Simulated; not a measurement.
**Dielectric function and optical constants of Ga2O3**

Wanted: where Ga2O3 starts to absorb, how strongly, and its refractive index.

Program: an electronic-structure code. Level of theory: DFT, PBE, plane-wave PAW, default files, scalar-relativistic, independent-particle optical response without local fields. Results are calculated unless marked as measured.

**1. The structure**

Symmetry: C2/m, No. 12, monoclinic system. Conventional cell: a = 12.214 Å, b = 3.037 Å, c = 5.798 Å, α = 90.00°, β = 103.83°, γ = 90.00°. Nearest to Ga lie 6 O at 1.94 to 2.07 Å. Nearest to Ga lie 4 O at 1.83 to 1.86 Å. Nearest to O lie 3 Ga at 1.83 to 1.94 Å. O has 4 Ga at 1.86 to 2.07 Å nearest. O has 3 Ga at 1.83 to 1.94 Å nearest. Farther neighbours and most contacts between anions are not listed.

**2. Ground state and bands**

The self-consistent density comes first; it also tells whether there is a gap, which decides the occupations and the need for a Drude term.

This step: DFT, PBE, plane-wave PAW, default files, scalar-relativistic, ground state.

Input file input.yaml:

```yaml
crystal:
  lattice:
    - [6.107, -1.51855, 0.0]
    - [6.107, 1.51855, 0.0]
    - [-1.3859888959, 0.0, 5.630008738]
  atoms:
    - { symbol: Ga, position: [0.34134, 0.34134, 0.68598] }
    - { symbol: Ga, position: [0.65866, 0.65866, 0.31402] }
    - { symbol: Ga, position: [0.9095, 0.9095, 0.2054] }
    - { symbol: Ga, position: [0.0905, 0.0905, 0.7946] }
    - { symbol: O, position: [0.5041, 0.5041, 0.7434] }
    - { symbol: O, position: [0.4959, 0.4959, 0.2566] }
    - { symbol: O, position: [0.8267, 0.8267, 0.4368] }
    - { symbol: O, position: [0.1733, 0.1733, 0.5632] }
    - { symbol: O, position: [0.8355, 0.8355, 0.8902] }
    - { symbol: O, position: [0.1645, 0.1645, 0.1098] }
kpoints:
  mp_grid: { grid: [8, 8, 4] }
  band_path:
    path:
      - [[0.0, 0.5, 0.0], [0.0, 0.0, 0.0], [0.0, 0.0, -0.5]]
      - [[0.0, 0.5, -0.5], [0.0, 0.0, 0.0], [-0.5, -0.5, 0.5]]
      - [[-0.5, 0.0, 0.5], [0.0, 0.0, 0.0], [-0.5, -0.5, 0.0]]
      - [[-0.5, 0.0, 0.0], [0.0, 0.0, 0.0]]
    npoints: 10
scf:
  occupations: { method: fermi_dirac, width: 0.05 }
  n_extra_bands: 14
hamiltonian:
  xc: pbe
  pseudopotentials: { kind: paw }
output:
  forces: true
  stress: true
  populations: true
  write_bands: true
  write_density: true
  write_potential: true
  elf: true
  volumetric_format: npy
```

Run with:

```
$ dft run input.yaml --threads 4 --pin off --max-ram 8192MiB --backend cpu --events-out ev --progress --plain --runs-dir out
```

Numbers of over 12 decimals in the logs are rounded to 6 here.

Log:

```text
basis.fft_grid_basis auto: the FFT boxes are laid along the combinations [[1, -1, 0], [0, 1, 0], [0, 0, 1]] of the cell's own vectors, 3.037, 6.293 and 5.798 Å long. The dense box has 24×45×40 points. Along the cell's own vectors, as sized, it would have 45×45×40, 1.88 times as many. Of the 4 symmetry operations that the crystal satisfies within crystal.symmetry.tolerance (time reversal apart; of a slab, those that k [...]
scf.n_extra_bands = 14 over 44 filled bands (N_el = 88.0): the run solves 58 bands
Engine: dft, aarch64-unknown-linux-gnu
Pseudopotentials: kind: paw
Pseudopotential: Ga, paw, valence charge 13, recommended cutoff 420 eV (normal), Ga.paw
Pseudopotential: O, paw, valence charge 6, recommended cutoff 420 eV (normal), O.paw
Functional definition: PBE
  parameter kappa = 0.804
  parameter beta = 0.066725
  exchange = pbe_x(kappa = kappa, mu = beta*pi^2/3)
  correlation = pbe_c(beta = beta)
Crystal: 10 atoms, lattice volume = 104.423 Å³
Basis set: ecut = 420 eV, 2037 PW (Γ), FFT grids on a1−a2, a2, a3, exchange–correlation on 48×90×80 points (8 copies of the dense FFT grid, shifted against one another)
Bands: 58, of which v1, the nominal top of the filled ones, is band 44 counted from 1 (43 counted from 0)
Symmetry: 4 space group operations
Space group: C2/m (ITA 12), of the structure as read, at distance tolerance 4.7e-5 Å
k-points: 78 of 256
Non-local potential: Ga, projectors of the file, l = 0: 2, l = 1: 2, l = 2: 3, l = 3: 1
Non-local potential: O, projectors of the file, l = 0: 2, l = 1: 2, l = 2: 1
PAW form: soft (Blöchl's): semilocal exchange-correlation on the pseudo side does not see the compensation charge
PAW one-centre angular grid: Ga, 590 points (default); XC on 64 Gauss nodes
PAW one-centre angular grid: O, 110 points (default); XC on 64 Gauss nodes
Initial density: superposition of atomic densities (neutral atoms: chi_scale 0, normalization atom), corrected by the library's trained network
Initial wavefunctions: pseudopotential atomic-orbital guess
Functional: x = pbe(κ = 0.804, μ = 0.219515), c = pbe(β = 0.066725)
SCF iter   1: F=—  HF=-18539.970540 eV  |F-HF|=—  |Δ(HF+E_count)|=         —  Δρ=1.11e-3  dr2=4.31e-4  ethr=1.77e-3  ⟨swp⟩=5.5  Hψ=16026  notcnv=0  defer=63
preconditioner: auto → Resta (q_TF=auto, 2.652 Å⁻¹)  ε∞=4.2  [insulator: Δε(μ)=2.437 eV  Ē_g=18.999 eV  σ=0.050 eV  W_gap=1.00  n_scr=34 (ndim 8)  ℏωp=34.1 eV  f_vac=0.014  D(μ)=0.00/eV (n_scr^D=0)  ε∞_Penn≈4.2]
SCF iter   2: F=—  HF=-18539.971809 eV  |F-HF|=—  |Δ(HF+E_count)|=   1.27e-3  Δρ=5.88e-4  dr2=1.30e-4  ethr=4.90e-7  ⟨swp⟩=2.8  Hψ=9065  notcnv=0  defer=321
SCF iter   3: F=—  HF=-18539.972251 eV  |F-HF|=—  |Δ(HF+E_count)|=   4.42e-4  Δρ=2.15e-4  dr2=3.49e-5  ethr=1.47e-7  ⟨swp⟩=2.0  Hψ=7338  notcnv=0  defer=321
SCF iter   4: F=—  HF=-18539.972349 eV  |F-HF|=—  |Δ(HF+E_count)|=   9.83e-5  Δρ=5.85e-5  dr2=3.26e-6  ethr=3.97e-8  ⟨swp⟩=2.0  Hψ=6867  notcnv=0  defer=321
SCF iter   5: F=—  HF=-18539.972352 eV  |F-HF|=—  |Δ(HF+E_count)|=   2.53e-6  Δρ=2.52e-5  dr2=6.45e-7  ethr=3.70e-9  ⟨swp⟩=2.3  Hψ=6224  notcnv=0  defer=321
SCF iter   6: F=—  HF=-18539.972352 eV  |F-HF|=—  |Δ(HF+E_count)|=   5.93e-7  Δρ=1.51e-5  dr2=1.59e-7  ethr=7.33e-10  ⟨swp⟩=2.0  Hψ=7332  notcnv=0  defer=321
SCF iter   7: F=-18539.972352 eV  HF=-18539.972352 eV  |F-HF|=6.19e-9  |Δ(HF+E_count)|=   8.37e-9  Δρ=3.29e-6  dr2=7.39e-9  ethr=1.14e-10  ⟨swp⟩=12.4  Hψ=29736  notcnv=0
SCF 1 converged in 7 iterations: F = -18539.972352 eV  dr2 = 7.39e-9
  greatest PAW one-centre occupation: 0.998 electrons in one spin orbital (limit 2), on the Ga atom at site 1 (counted from 0), in its partial waves of l = 2
NSCF: frozen V_eff on 74 k-points
SCF converged after 7 iterations
Free energy (F): -18539.972352 eV
Harris-Foulkes:  -18539.972352 eV  (|F-HF|=6.19e-9)
Internal energy: -18539.972352 eV  (E = F + TS)
E sigma→0 (E₀):  -18539.972352 eV
Fermi energy:    9.526282 eV
--- Per-component energies (eV) ---
  E_band       = -89.156126
  E_kinetic    = 1522.897673
  E_local      = -9088.644070  (includes V_loc(G=0)·N_el)
  E_nonlocal   = 2021.713773
  E_hartree    = 4084.863113
  E_xc         = -713.437985
  E_vxc        = -791.509892  (∫ρ·V_xc dr)
  E_paw        = -8942.605606  (= ΣΔE_a)
  E_vpaw       = -1923.356376  (= ΣTr[D̂ρ^β])
  E_aug_tail   = 0.014339  (compensation charges beyond the density's cutoff)
  E_ewald      = -7424.773589
  E_smearing   = -0.000000  (= −TS)
  E_closure    = -0.000000  (closes the sum)
  Σ components = -18539.972352   (vs F -18539.972352, Δ=0.00e0)
--- Forces (eV/Å), atoms counted from 1 ---
  atom   1  Ga     0.01987829     0.00000000    -0.06643969
  atom   2  Ga    -0.01987829    -0.00000000     0.06643969
  atom   3  Ga    -0.10730248     0.00000000    -0.06179358
  atom   4  Ga     0.10730248    -0.00000000     0.06179358
  atom   5  O     -0.16693378     0.00000000    -0.05256760
  atom   6  O      0.16693378    -0.00000000     0.05256760
  atom   7  O      0.01599799    -0.00000000     0.05302652
  atom   8  O     -0.01599799     0.00000000    -0.05302652
  atom   9  O     -0.20479403    -0.00000000     0.07728808
  atom  10  O      0.20479403     0.00000000    -0.07728808
  max |Σ_I F_I| component: 2.78e-17 eV/Å
--- Stress (GPa, compression-positive) ---
        9.364000       0.000000       0.145906
        0.000000      10.227693      -0.000000
        0.145903      -0.000000       9.075006
  P = ⅓ Tr σ = 9.5556 GPa (95.556 kbar)
--- Band table (eV; the first three rows and the last of 78) ---
  k-point 0: bands = [... 40 lower, 7.5686, 7.7502, 7.9403, 8.2032, 10.6584, 13.9671, 14.9982, 15.0288, ... 10 higher]
  k-point 1: bands = [... 40 lower, 7.5856, 7.6655, 7.7573, 7.9596, 11.5904, 14.1329, 14.7823, 15.2035, ... 10 higher]
  k-point 2: bands = [... 40 lower, 7.5740, 7.6002, 7.7317, 7.9204, 13.0308, 13.1602, 14.9952, 15.4932, ... 10 higher]
  k-point 77: bands = [... 40 lower, 7.5963, 7.6239, 7.6339, 8.2157, 13.4479, 13.5788, 14.5158, 14.8099, ... 10 higher]
--- Löwdin populations: 10 sites ---
  site symbol       q [e]
     0     Ga     11.9732
     1     Ga     11.9732
     2     Ga     11.9490
     3     Ga     11.9490
     4      O      6.6511
     5      O      6.6511
     6      O      6.6330
     7      O      6.6330
     8      O      6.6581
     9      O      6.6581
  spilling = 0.003081 (of n_electrons = 88.000000)
```

The job ended after 13 s (4 threads of Arm Neoverse V1, shared host; peak memory 0.71 GiB; 49 s of CPU time).

The column dr2 measures how far the density is from self-consistency, as an energy; F and HF (Harris–Foulkes) agree once it is small.

This step gave:

```
free energy                  : -18539.9724 eV
Fermi energy                 : 9.526 eV
gap by band count            : 2.437 eV
electrons                    : 88
symmetry operations          : 4
pressure                     : 9.556 GPa
gap on the k-mesh            : 2.437 eV
volume                       : 104.4 Å³
gap on the path              : 2.443 eV
least direct gap on the path : 2.455 eV
```

There is a gap, 2.44 eV on the path, so no carriers' term is needed. The cell is left with a pressure of 9.6 GPa and forces up to 0.22 eV/Å, as it stands unrelaxed at this level.

The electronic bands at the labelled points (eV, zero at the Fermi level; v1 is the highest filled band, c1 the lowest empty one):

```tsv
point	v4	v3	v2	v1	c1	c2	c3	c4
X	-2.06	-2.02	-1.76	-1.43	4.40	5.26	5.97	6.24
halfway	-2.34	-2.04	-1.83	-1.35	3.47	5.04	5.70	6.75
Γ	-1.96	-1.78	-1.59	-1.32	1.13	4.44	5.47	5.50
halfway	-1.94	-1.86	-1.77	-1.57	2.06	4.61	5.26	5.68
Y	-1.95	-1.93	-1.79	-1.61	3.50	3.63	5.47	5.97
jump to L	-2.42	-2.35	-2.04	-1.95	5.65	5.69	6.58	6.77
halfway	-2.32	-2.13	-1.73	-1.59	3.87	5.24	6.10	6.74
Γ	-1.96	-1.78	-1.59	-1.32	1.13	4.44	5.47	5.50
halfway	-1.99	-1.90	-1.82	-1.38	2.35	4.41	5.24	5.54
Z	-1.93	-1.90	-1.89	-1.31	3.92	4.05	4.99	5.28
jump to N	-2.42	-2.35	-2.04	-1.95	5.65	5.69	6.58	6.77
halfway	-2.32	-2.13	-1.73	-1.59	3.87	5.24	6.10	6.74
Γ	-1.96	-1.78	-1.59	-1.32	1.13	4.44	5.47	5.50
halfway	-1.98	-1.95	-1.88	-1.39	1.99	4.25	5.02	5.45
M	-1.97	-1.97	-1.72	-1.46	3.30	3.55	4.58	5.32
jump to R	-2.06	-2.02	-1.76	-1.43	4.40	5.26	5.97	6.24
halfway	-2.34	-2.04	-1.83	-1.35	3.47	5.04	5.70	6.75
Γ	-1.96	-1.78	-1.59	-1.32	1.13	4.44	5.47	5.50
```

ELF in the ac plane of the conventional cell at fractional y = 0.000, with atoms of Ga and O within 0.2 Å of it. It is the smooth field of the valence electrons, not physical close to the nuclei.

Ten even steps from '0' (0.02) to '9' (0.83), each cell a mean:
```
0123566300000000123100000389889620
0111121000011002688520001599579610
1100011000111126999741001599888300
1100023311100138857841000378874100
1111258741000138868730000023210000
1113688962000138998410000001121000
0025865972111125764100000014775200
0026977851111001110000110158998300
0015898620000000233211111387588410
0002453100000014898511001498786211
0000111100000038999620001389863111
1001245520000268659620001246520001
0004789962000268789511111011110001
0027967983000258997211110000110011
0048868972000025652000000002332111
0037999840000000100000000047886310
```

Electrostatic potential energy in the ac plane of the conventional cell at fractional y = 0.000, with atoms of Ga and O within 0.2 Å of it. With pseudopotentials it is smooth inside the atoms' cores, unlike the true potential.

Ten even steps from '0' (-34 eV) to '9' (15 eV), each cell a mean:
```
9876678999999999999999999995116999
8644468999988899999999999981006999
7544458999765688624899999982038999
7444458997544476101799999997689999
7444577886444465002899999999999999
8766631485444578458999999999999999
9888400276444689999999999999889999
9999400488767899999999888985238999
9999756899999999999987556860017999
9999999999999999988974444750037778
8999999999999998314754544775465457
8999998999999984002754445899754445
8999843799999984015864457998644445
9999400499999997579987789998644447
9998200699999999999999999999755568
9998425999999999999999999999767889
```

**3. Spectrum**

With the density converged, the vertical transitions are summed over the zone.

This step: DFT, PBE, plane-wave PAW, default files, scalar-relativistic, independent-particle optical response without local fields.

input.yaml, the sections that differ from step 2:

```yaml
kpoints:
  mp_grid: { grid: [8, 8, 4] }
scf:
  occupations: { method: fixed }
output:
  optics:
    e_range: [0, 12]
    de: 0.05
    sigma: 0.1
    nscf_kmesh: { grid: [8, 8, 6] }
    bands: { spectra_wanted_up_to: 12 }
# crystal, hamiltonian: as in step 2
```

Log:

```text
[...]
Crystal: 10 atoms, lattice volume = 104.423 Å³
Basis set: ecut = 420 eV, 2037 PW (Γ), FFT grids on a1−a2, a2, a3
Bands: 54, of which v1, the nominal top of the filled ones, is band 44 counted from 1 (43 counted from 0)
Symmetry: 4 space group operations
[...]
k-points: 78 of 256
[...]
SCF iter   1: F=—  HF=-18539.970907 eV  |F-HF|=—  |Δ(HF+E_count)|=         —  Δρ=1.11e-3  dr2=4.18e-4  ethr=1.77e-3  ⟨swp⟩=4.8  Hψ=13368  notcnv=0  defer=620
[...]
SCF iter  11: F=-18539.972368 eV  HF=-18539.972368 eV  |F-HF|=7.28e-12  |Δ(HF+E_count)|=    0.00e0  Δρ=7.94e-8  dr2=5.28e-12  ethr=1.00e-12  ⟨swp⟩=9.7  Hψ=16074  notcnv=0
SCF 1 converged in 11 iterations: F = -18539.972368 eV  dr2 = 5.28e-12
[...]
NSCF: frozen V_eff on 114 k-points
[...]
output.optics: what the bands over the 75 summed would add to eps1, eps2 and the energy-loss function is held between a lower and an upper bound (7 Lanczos steps). eps1, eps2 and their loss function (loss_summed_bands) are given on every row as the summed bands alone make them. Along an axis, on a row where the two bounds hold the loss function to about 1 % of the greater of itself and 0.5 % of |1/eps|, its cell (loss_completed) is given, with the completed eps1 and eps2 that it is formed of (a cell that is left empty reads nan in the table and null in the record). The two bounds hold it so along every axis on all 241 rows up to 12.000 eV. [rest of the remark cut]
SCF converged after 11 iterations
Free energy (F): -18539.972368 eV
[...]
Internal energy: -18539.972368 eV  (E = F + TS)
E sigma→0 (E₀):  -18539.972368 eV
Fermi energy:    8.221538 eV
[...]
--- Band table (eV; the first three rows and the last of 78) ---
  k-point 0: bands = [... 40 lower, 7.5686, 7.7502, 7.9403, 8.2032, 10.6584, 13.9671, 14.9982, 15.0288, ... 6 higher]
  k-point 1: bands = [... 40 lower, 7.5856, 7.6655, 7.7573, 7.9596, 11.5904, 14.1329, 14.7823, 15.2035, ... 6 higher]
  k-point 2: bands = [... 40 lower, 7.5740, 7.6002, 7.7317, 7.9204, 13.0308, 13.1602, 14.9952, 15.4932, ... 6 higher]
  k-point 77: bands = [... 40 lower, 7.5963, 7.6239, 7.6339, 8.2156, 13.4479, 13.5788, 14.5158, 14.8099, ... 6 higher]
```

The job ended after 2.9 min (4 threads; peak memory 3.9 GiB).

This step gave:

```
electronic dielectric constant ε∞, mean over x, y and z (by symmetry where fewer were run)                                                          : 4.139
absorption onset, first axis (α over 10⁴ cm⁻¹, or the direct gap if that lies higher)                                                               : 2.684 eV
main peak of Im epsilon, first axis                                                                                                                 : 9.535 eV
photocurrent from vertical transitions in a film 500 nm thick on a perfect mirror (two passes), AM1.5G, no front reflection, all carriers collected : 3.917 mA/cm²
least direct gap on the mesh                                                                                                                        : 2.455 eV
bands summed                                                                                                                                        : 75
spectra valid up to                                                                                                                                 : 21.61 eV
program's estimate of the k-sum error in Im epsilon                                                                                                 : 0.11 %
electrons in the f-sum                                                                                                                              : 30.26
```

The Im ε has structure finer than the step of the table below, so its rows give means over 0.5 eV, whole bins alone (the curve runs from 0 to 12 eV). Peaks (eV: height): E ∥ x 9.55: 3.91; E ∥ y 8.70: 4.82, 10.45: 6.48; E ∥ z 7.35: 5.17, 9.45: 4.63.

The Im ε by photon energy; means over each step:

```tsv
photon energy (eV)	E ∥ x	E ∥ y	E ∥ z
2.0	0	0	1.9e-5
2.5	0.0620	9.4e-4	0.247
3.0	0.674	0.0648	0.725
3.5	0.953	0.548	0.851
4.0	1.09	1.03	0.965
4.5	1.25	1.28	1.17
5.0	1.38	1.48	1.40
5.5	1.56	1.66	1.50
6.0	1.77	1.96	1.75
6.5	2.26	2.15	2.36
7.0	2.75	2.23	3.49
7.5	2.89	2.79	4.66
8.0	2.84	3.01	3.14
8.5	3.40	4.03	3.14
9.0	3.81	4.38	3.30
9.5	3.80	5.28	4.26
10.0	3.52	5.26	3.63
10.5	3.63	5.88	3.20
11.0	3.35	3.85	2.91
11.5	2.93	3.32	2.84
```

[end of part 1 of 2]

[Logs are printed without paths, hosts, clocks, repeated set-up lines and the standing remarks that a program may print on its own settings, such as how far it seeks lower states.]

[Hosts, paths, dates, database ids (printed as entryN), source tags and the programs' standing remarks are cut or masked in the printed files.]
